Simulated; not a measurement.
# Al_Li in LiF (Fm-3m), charge 0, part 2 of 2

How does the lattice of LiF (Fm-3m) respond to Al_Li at charge 0, and which states lie at the filling edge? The model is a cell of 54 host atoms with 1 Li taken out and 1 Al put in.

Plane-wave PAW DFT, PBEsol; relaxation and single points of a defect supercell.

So far: Starting point; Geometry, PBEsol.

### 3. Single point

Level of this step: plane-wave PAW DFT, PBEsol; single point of a neutral defect supercell on the structure relaxed with PBEsol; PAW set soft_1.

The relaxed structure is kept and the sampling changed to a 2×2×2 shifted mesh. This run also reports how far each state near the gap is spread.

The sampling is now a 2×2×2 shifted mesh.

File q0.point/input.yaml:

```yaml
crystal:
  checkpoint: "../q0.relax.run"
  host: checkpoint
basis:
  ecutwfc: 420
  xc_grid: 2
hamiltonian:
  xc: pbesol
  pseudopotentials: { kind: paw, paw: { folder: soft_1 }, xc_functional: pbe }
kpoints:
  mp_grid: { grid: [2, 2, 2], shift: [0.5, 0.5, 0.5] }
scf:
  occupations: { method: fermi_dirac, width: 0.01 }
  max_iter: 60
output:
  forces: true
  eigenvalues: true
  charged_corrections:
    epsilon: 2.09
    static_epsilon: 9.46
    defect_position: [0.666667, 0.666667, 0.333333]
  eigenstates: { localisation: true }
  populations: true
  band_densities: [{ bands: [v1, v1] }, { bands: [c1, c1] }]
  write_density: true
  write_potential: true
  volumetric_format: npy
checkpoint:
  read: "../q0.relax.run"
  write: "../q0.point.run"
  compress: false
  write_wavefunctions: false
  write_every: 100000
```

Started as:

```sh
dft run input.yaml --threads 4 --pin off --max-ram 7536MiB --backend cpu --events-out ev --progress --plain --runs-dir out
```

Numbers of over 12 decimals in the logs are rounded to 6 here.

What it wrote:

```text
[...]
crystal.checkpoint: the structure is that of <dir>, a `relax` run, at its step 18: its result, under pbesol at a charge of 0 e; 54 atoms read, 0 with a starting moment; crystal.structure_sha256 for this input is
[...]
Crystal: 54 atoms, lattice volume = 434.138 Å³
Basis set: ecut = 420 eV, 8441 PW (Γ), exchange–correlation on 120×120×120 points (8 copies of the dense FFT grid, shifted against one another)
Bands: 189, of which v1, the nominal top of the filled ones, is band 135 counted from 1 (134 counted from 0)
Symmetry: 1 space group operations
[...]
k-points: 4 of 8 (time reversal used)
[...]
Stability of the state it starts from, as read at its close in the unpolarized treatment: not read negative (Ritz values of 1 − χ₀K, real part plus size of imaginary part, from 1.1 to 1.3, by its mixing steps under no symmetry)
[...]
iter 1 solved again at ethr=9.76e-7 eV; its pass at ethr=3.10e-3 eV (dr2=2.64e-3 eV) is discarded
[...]
SCF iter   6: F=-27492.842305 eV  HF=-27492.842305 eV  |F-HF|=1.50e-9  |Δ(HF+E_count)|=   2.53e-7  Δρ=2.44e-6  dr2=2.13e-8  ethr=3.70e-11  ⟨swp⟩=15.0  Hψ=5626  notcnv=0
SCF 1 converged in 6 iterations: F = -27492.842305 eV  dr2 = 2.13e-8
[...]
SCF converged after 6 iterations
Free energy (F): -27492.842305 eV
[...]
Internal energy: -27492.842305 eV  (E = F + TS)
E sigma→0 (E₀):  -27492.842305 eV
Fermi energy:    8.668640 eV
[...]
--- Forces (eV/Å), atoms counted from 1 ---
  atom   1  Li    -0.00122046    -0.00070465    -0.01016523
  atom   2  F      0.01002088     0.00964262     0.00273567
  [... 25 atoms left out ...]
  atom  28  F     -0.00237510     0.00045309    -0.06232694
  [... 3 atoms left out ...]
  atom  32  F      0.00148599    -0.06610369     0.00158556
  atom  33  Li     0.00235648     0.00687872     0.00244354
  atom  34  F      0.05491023     0.00169225    -0.00004638
  [... 2 atoms left out ...]
  atom  37  Li     0.00029212     0.01558949    -0.01650881
  [... 6 atoms left out ...]
  atom  44  F     -0.06411789     0.00168129    -0.00042801
  [... 1 atom left out ...]
  atom  46  F      0.00194443     0.06665033     0.00286743
  [... 2 atoms left out ...]
  atom  49  Li     0.00143106     0.00585979     0.00204375
  atom  50  F     -0.00094575     0.00165630     0.05638123
  atom  51  Al     0.00498695    -0.01175200     0.00110453
  [... 3 atoms left out ...]
  max |Σ_I F_I| component: 1.16e-5 eV/Å
--- Band table (eV) ---
[...]
[... further k-points left out ...]
--- Löwdin populations: 54 sites ---
  site symbol       q [e]
     0     Li      2.2207
     1      F      7.7213
  [... 25 atoms left out ...]
    27      F      7.6490
  [... 3 atoms left out ...]
    31      F      7.6726
    32     Li      2.2326
    33      F      7.6336
  [... 2 atoms left out ...]
    36     Li      2.2317
  [... 6 atoms left out ...]
    43      F      7.6531
  [... 1 atom left out ...]
    45      F      7.6135
  [... 2 atoms left out ...]
    48     Li      2.2329
    49      F      7.6377
    50     Al      2.6005
  [... 3 atoms left out ...]
  spilling = 0.005889 (of n_electrons = 270.000000)
--- Band densities, each state counted as filled ---
  window                                       electrons  max residual (eV)  cut levels
  bands: [v1, v1]                               2.000000             2.4e-9           0
  bands: [c1, c1]                               2.000000             1.7e-4           0
```

Elapsed: 25 s, on 4 threads of Arm Neoverse V1, shared host; peak memory 1.7 GiB; 94 s of CPU time.

In the SCF lines HF is the Harris–Foulkes energy and dr2 the Hartree energy of the density residual, in eV; the loop may stop once dr2 is under the threshold and the program's other checks hold. Hψ counts applications of the Hamiltonian.

Under PBEsol at a 2×2×2 shifted mesh the largest force component on this structure is 0.07 eV/Å.

States next to the filling edge at the first k-point, on the run's own zero (eigenstates.tsv). The participation number counts the atoms that a state is spread over, of 54; bands count from 0.

```csv
spin,band,energy (eV),occupation,participation,largest share on,share
both,129,1.111,2.00,23.3,F44,0.06
both,130,1.126,2.00,20.3,F12,0.10
both,131,1.135,2.00,19.1,F14,0.11
both,132,1.263,2.00,11.6,F32,0.20
both,133,1.272,2.00,10.4,F2,0.19
both,134,6.902,2.00,5.0,Al51,0.41
both,135,10.356,0.00,13.7,Al51,0.22
both,136,10.499,0.00,9.9,Al51,0.27
both,137,10.515,0.00,10.1,Al51,0.26
both,138,11.049,0.00,46.0,F6,0.05
both,139,11.859,0.00,46.5,F26,0.04
```

Under PBEsol at the first k-point of a 2×2×2 shifted mesh, the highest filled state is spread over 5 of 54 atoms, and the lowest empty one, 3.45 eV above it, is spread over 14 of 54 atoms.

Valence electrons by atom (Löwdin), nearest atoms first, with the excess over far atoms of the same element, which can also hold differences between inequivalent host sites (the log counts sites from 0):

```csv
atom,distance from the centre (Å),electrons,excess
Al51,0.05,2.601,-
F46,2.11,7.614,-0.106
F34,2.19,7.634,-0.086
F50,2.20,7.638,-0.082
F28,2.24,7.649,-0.071
F44,2.25,7.653,-0.067
F32,2.33,7.673,-0.047
Li49,2.84,2.233,0.013
```

Smooth density of the highest filled band in the ac plane at fractional y = 0.667, through the centre, with atoms of Li and Al within 0.45 Å of it.

Values in Å⁻³, 13 rows by 16 columns, each cell a mean:
```
0.00 0.00 0.00 0.00 0.00 0.00 0.00 0.00 0.00 0.00 0.00 0.00 0.00 0.00 0.00 0.00
0.00 0.00 0.00 0.00 0.00 0.00 0.00 0.00 0.00 0.00 0.00 0.00 0.00 0.00 0.00 0.00
0.00 0.00 0.00 0.00 0.00 0.00 0.00 0.00 0.00 0.00 0.00 0.00 0.00 0.00 0.00 0.00
0.00 0.00 0.00 0.00 0.00 0.00 0.00 0.00 0.00 0.00 0.00 0.00 0.00 0.00 0.00 0.00
0.00 0.00 0.00 0.00 0.00 0.00 0.00 0.00 0.00 0.00 0.00 0.00 0.00 0.00 0.00 0.00
0.00 0.00 0.00 0.00 0.00 0.00 0.00 0.01 0.01 0.01 0.01 0.00 0.00 0.00 0.00 0.00
0.00 0.00 0.00 0.00 0.00 0.00 0.01 0.02 0.05 0.06 0.04 0.02 0.00 0.00 0.00 0.00
0.00 0.00 0.00 0.00 0.00 0.00 0.01 0.03 0.09 0.11 0.08 0.07 0.03 0.01 0.00 0.00
0.00 0.00 0.00 0.00 0.00 0.00 0.00 0.02 0.08 0.14 0.08 0.07 0.08 0.03 0.01 0.00
0.00 0.00 0.00 0.00 0.00 0.00 0.00 0.01 0.03 0.10 0.14 0.12 0.11 0.05 0.01 0.00
0.00 0.00 0.00 0.00 0.00 0.00 0.00 0.00 0.01 0.02 0.06 0.09 0.08 0.04 0.01 0.00
0.00 0.00 0.00 0.00 0.00 0.00 0.00 0.00 0.00 0.00 0.01 0.02 0.02 0.02 0.01 0.00
0.00 0.00 0.00 0.00 0.00 0.00 0.00 0.00 0.00 0.00 0.00 0.00 0.00 0.00 0.00 0.00
```
Columns run along a (8.5 Å), rows up along c (8.5 Å). Atoms in or near the plane, at fractional coordinates: Li at (0.01, 0.99), Li at (0.01, 0.33), Li at (0.00, 0.67), Li at (0.33, 0.00), Li at (0.33, 0.33), Li at (0.33, 0.68), Li at (0.66, 0.00), Al at (0.67, 0.34), Li at (0.66, 0.68).

Smooth density of the lowest empty band in the ac plane at fractional y = 0.667, through the centre, with atoms of Li and Al within 0.45 Å of it.

Values in Å⁻³, 13 rows by 16 columns, each cell a mean:
```
0.005 0.001 0.001 0.001 0.001 0.001 0.000 0.000 0.001 0.001 0.002 0.002 0.003 0.004 0.004 0.002
0.001 0.000 0.000 0.000 0.001 0.001 0.001 0.001 0.001 0.000 0.000 0.000 0.001 0.001 0.001 0.001
0.001 0.000 0.000 0.000 0.001 0.001 0.002 0.001 0.001 0.000 0.000 0.000 0.000 0.001 0.001 0.001
0.001 0.001 0.001 0.000 0.003 0.004 0.003 0.004 0.003 0.002 0.003 0.001 0.001 0.001 0.001 0.001
0.001 0.001 0.001 0.001 0.002 0.004 0.006 0.009 0.009 0.007 0.004 0.002 0.002 0.001 0.001 0.001
0.001 0.001 0.001 0.002 0.003 0.007 0.015 0.022 0.023 0.020 0.015 0.009 0.005 0.003 0.002 0.001
0.001 0.001 0.001 0.001 0.003 0.008 0.018 0.034 0.049 0.049 0.036 0.022 0.011 0.005 0.003 0.002
0.001 0.000 0.000 0.001 0.002 0.006 0.016 0.033 0.057 0.051 0.026 0.032 0.027 0.014 0.007 0.002
0.005 0.001 0.000 0.000 0.002 0.005 0.008 0.023 0.040 0.039 0.006 0.011 0.042 0.031 0.015 0.005
0.003 0.001 0.000 0.000 0.000 0.002 0.002 0.009 0.020 0.032 0.032 0.032 0.058 0.048 0.023 0.010
0.005 0.002 0.001 0.001 0.000 0.001 0.001 0.003 0.007 0.016 0.029 0.043 0.054 0.046 0.026 0.012
0.005 0.003 0.001 0.001 0.000 0.000 0.000 0.001 0.002 0.005 0.012 0.021 0.026 0.027 0.022 0.012
0.004 0.002 0.002 0.001 0.001 0.001 0.000 0.001 0.001 0.001 0.004 0.007 0.010 0.011 0.010 0.005
```
Columns run along a (8.5 Å), rows up along c (8.5 Å). Atoms in or near the plane, at fractional coordinates: Li at (0.01, 0.99), Li at (0.01, 0.33), Li at (0.00, 0.67), Li at (0.33, 0.00), Li at (0.33, 0.33), Li at (0.33, 0.68), Li at (0.66, 0.00), Al at (0.67, 0.34), Li at (0.66, 0.68).

Electrostatic potential energy in the ac plane at fractional y = 0.667, through the centre, with atoms of Li and Al within 0.45 Å of it. With pseudopotentials it is smooth inside the atoms' cores, unlike the true potential.

Values in eV, 13 rows by 16 columns, each cell a mean:
```
-21  -9   6   7   0 -16 -13   4   7   4 -12 -17   0   7   7  -5
  4   3   6   8   7   6   4   6   8   7   6   4   5   8   8   7
  6   8   7   6   3   5   8   8   7   3   3   6   8   7   6   5
-12   4   7   3 -16 -18   1   7   6  -7 -23  -9   6   7   0 -17
-25  -7   6   6  -7 -23 -12   5   7   2 -17 -20   0   7   5 -13
 -1   1   6   8   7   2   1   5   7   7   4   1   4   8   8   6
  7   7   8   7   7   7   8   7   5   1   2   5   7   8   7   7
 -4   5   7   5  -6  -6   5   7   2  -9  -5  -5   3   7   3  -7
-27  -8   6   5 -12 -27 -11   5   5  -6   6   3  -6   5   4 -15
 -9  -6   5   7   4  -8  -8   4   7   4  -4  -5  -8   3   7   3
  7   7   7   8   7   7   6   7   8   7   6   3   3   6   7   7
  4   8   8   5   0   1   7   8   7   1   0   5   8   7   4   1
-20   0   7   5 -14 -24  -6   7   6  -7 -25 -13   5   7   2 -19
```
Columns run along a (8.5 Å; values clipped at the 3rd and 97th percentile), rows up along c (8.5 Å). Atoms in or near the plane, at fractional coordinates: Li at (0.01, 0.99), Li at (0.01, 0.33), Li at (0.00, 0.67), Li at (0.33, 0.00), Li at (0.33, 0.33), Li at (0.33, 0.68), Li at (0.66, 0.00), Al at (0.67, 0.34), Li at (0.66, 0.68).

From the caveats of place-levels on the PBEsol run of this state at a 2×2×2 shifted mesh, each cut to its opening words:

- charge 0: its alignment with the host at atomic sites is doubtful: the cell is too small to show whether the defect's potential has decayed: take a larger one

### 4. What came out

| Quantity | Value |
| --- | --- |
| charge | 0 |
| total moment | none, the run has no spin polarisation |
| energy gained in the first finished relaxation of this state as set up | 1.63 eV, from the randomly displaced start |
| largest displacement from the ideal sites | 0.32 Å |
| neighbours of Al51 | F 2.07, F 2.17, F 2.19, F 2.25, F 2.27, F 2.37 Å |
| move of Al51 off its site | 0.05 Å |
| highest filled state at the first k-point | spread over 5 of 54 atoms |
| lowest empty state at the first k-point | 3.45 eV above it, spread over 14 of 54 atoms |

In words: At charge 0 the cell relaxes by 1.63 eV from its start (a figure that depends in part on that start) in its first finished relaxation; after the last one (PBEsol) atoms stand up to 0.32 Å from the ideal sites; at the first k-point the highest filled state is spread over 5 of 54 atoms and the lowest empty one lies 3.45 eV above it. place-levels (PBEsol) holds charge 0 at 0 μB, and puts (+1/0) at 6.28 eV (no change of the lowest state) and (0/−1) at 8.61 eV above the valence top, with a gap of 9.06 eV. The energy fell by 1.632 eV from the randomly displaced start; against the sites as typed, F32 ends farthest off, by 0.32 Å, once the mean shift is taken out. What this leaves open: the images are only 8.5 Å apart; PBEsol makes the gap too small and tends to spread out bound carriers.

[Logs are printed without paths, hosts, clocks, repeated set-up lines and the standing remarks that a program may print on its own settings, such as how far it seeks lower states.]

[Hosts, paths, dates, database ids (printed as entryN), source tags and the programs' standing remarks are cut or masked in the printed files.]

[A defect's name tells the site on which it was built; relaxed atoms can leave that site.]

[For some hosts the program warned that the k-mesh of the response run may be too coarse for force constants and the static dielectric constant; such warnings are not shown here.]
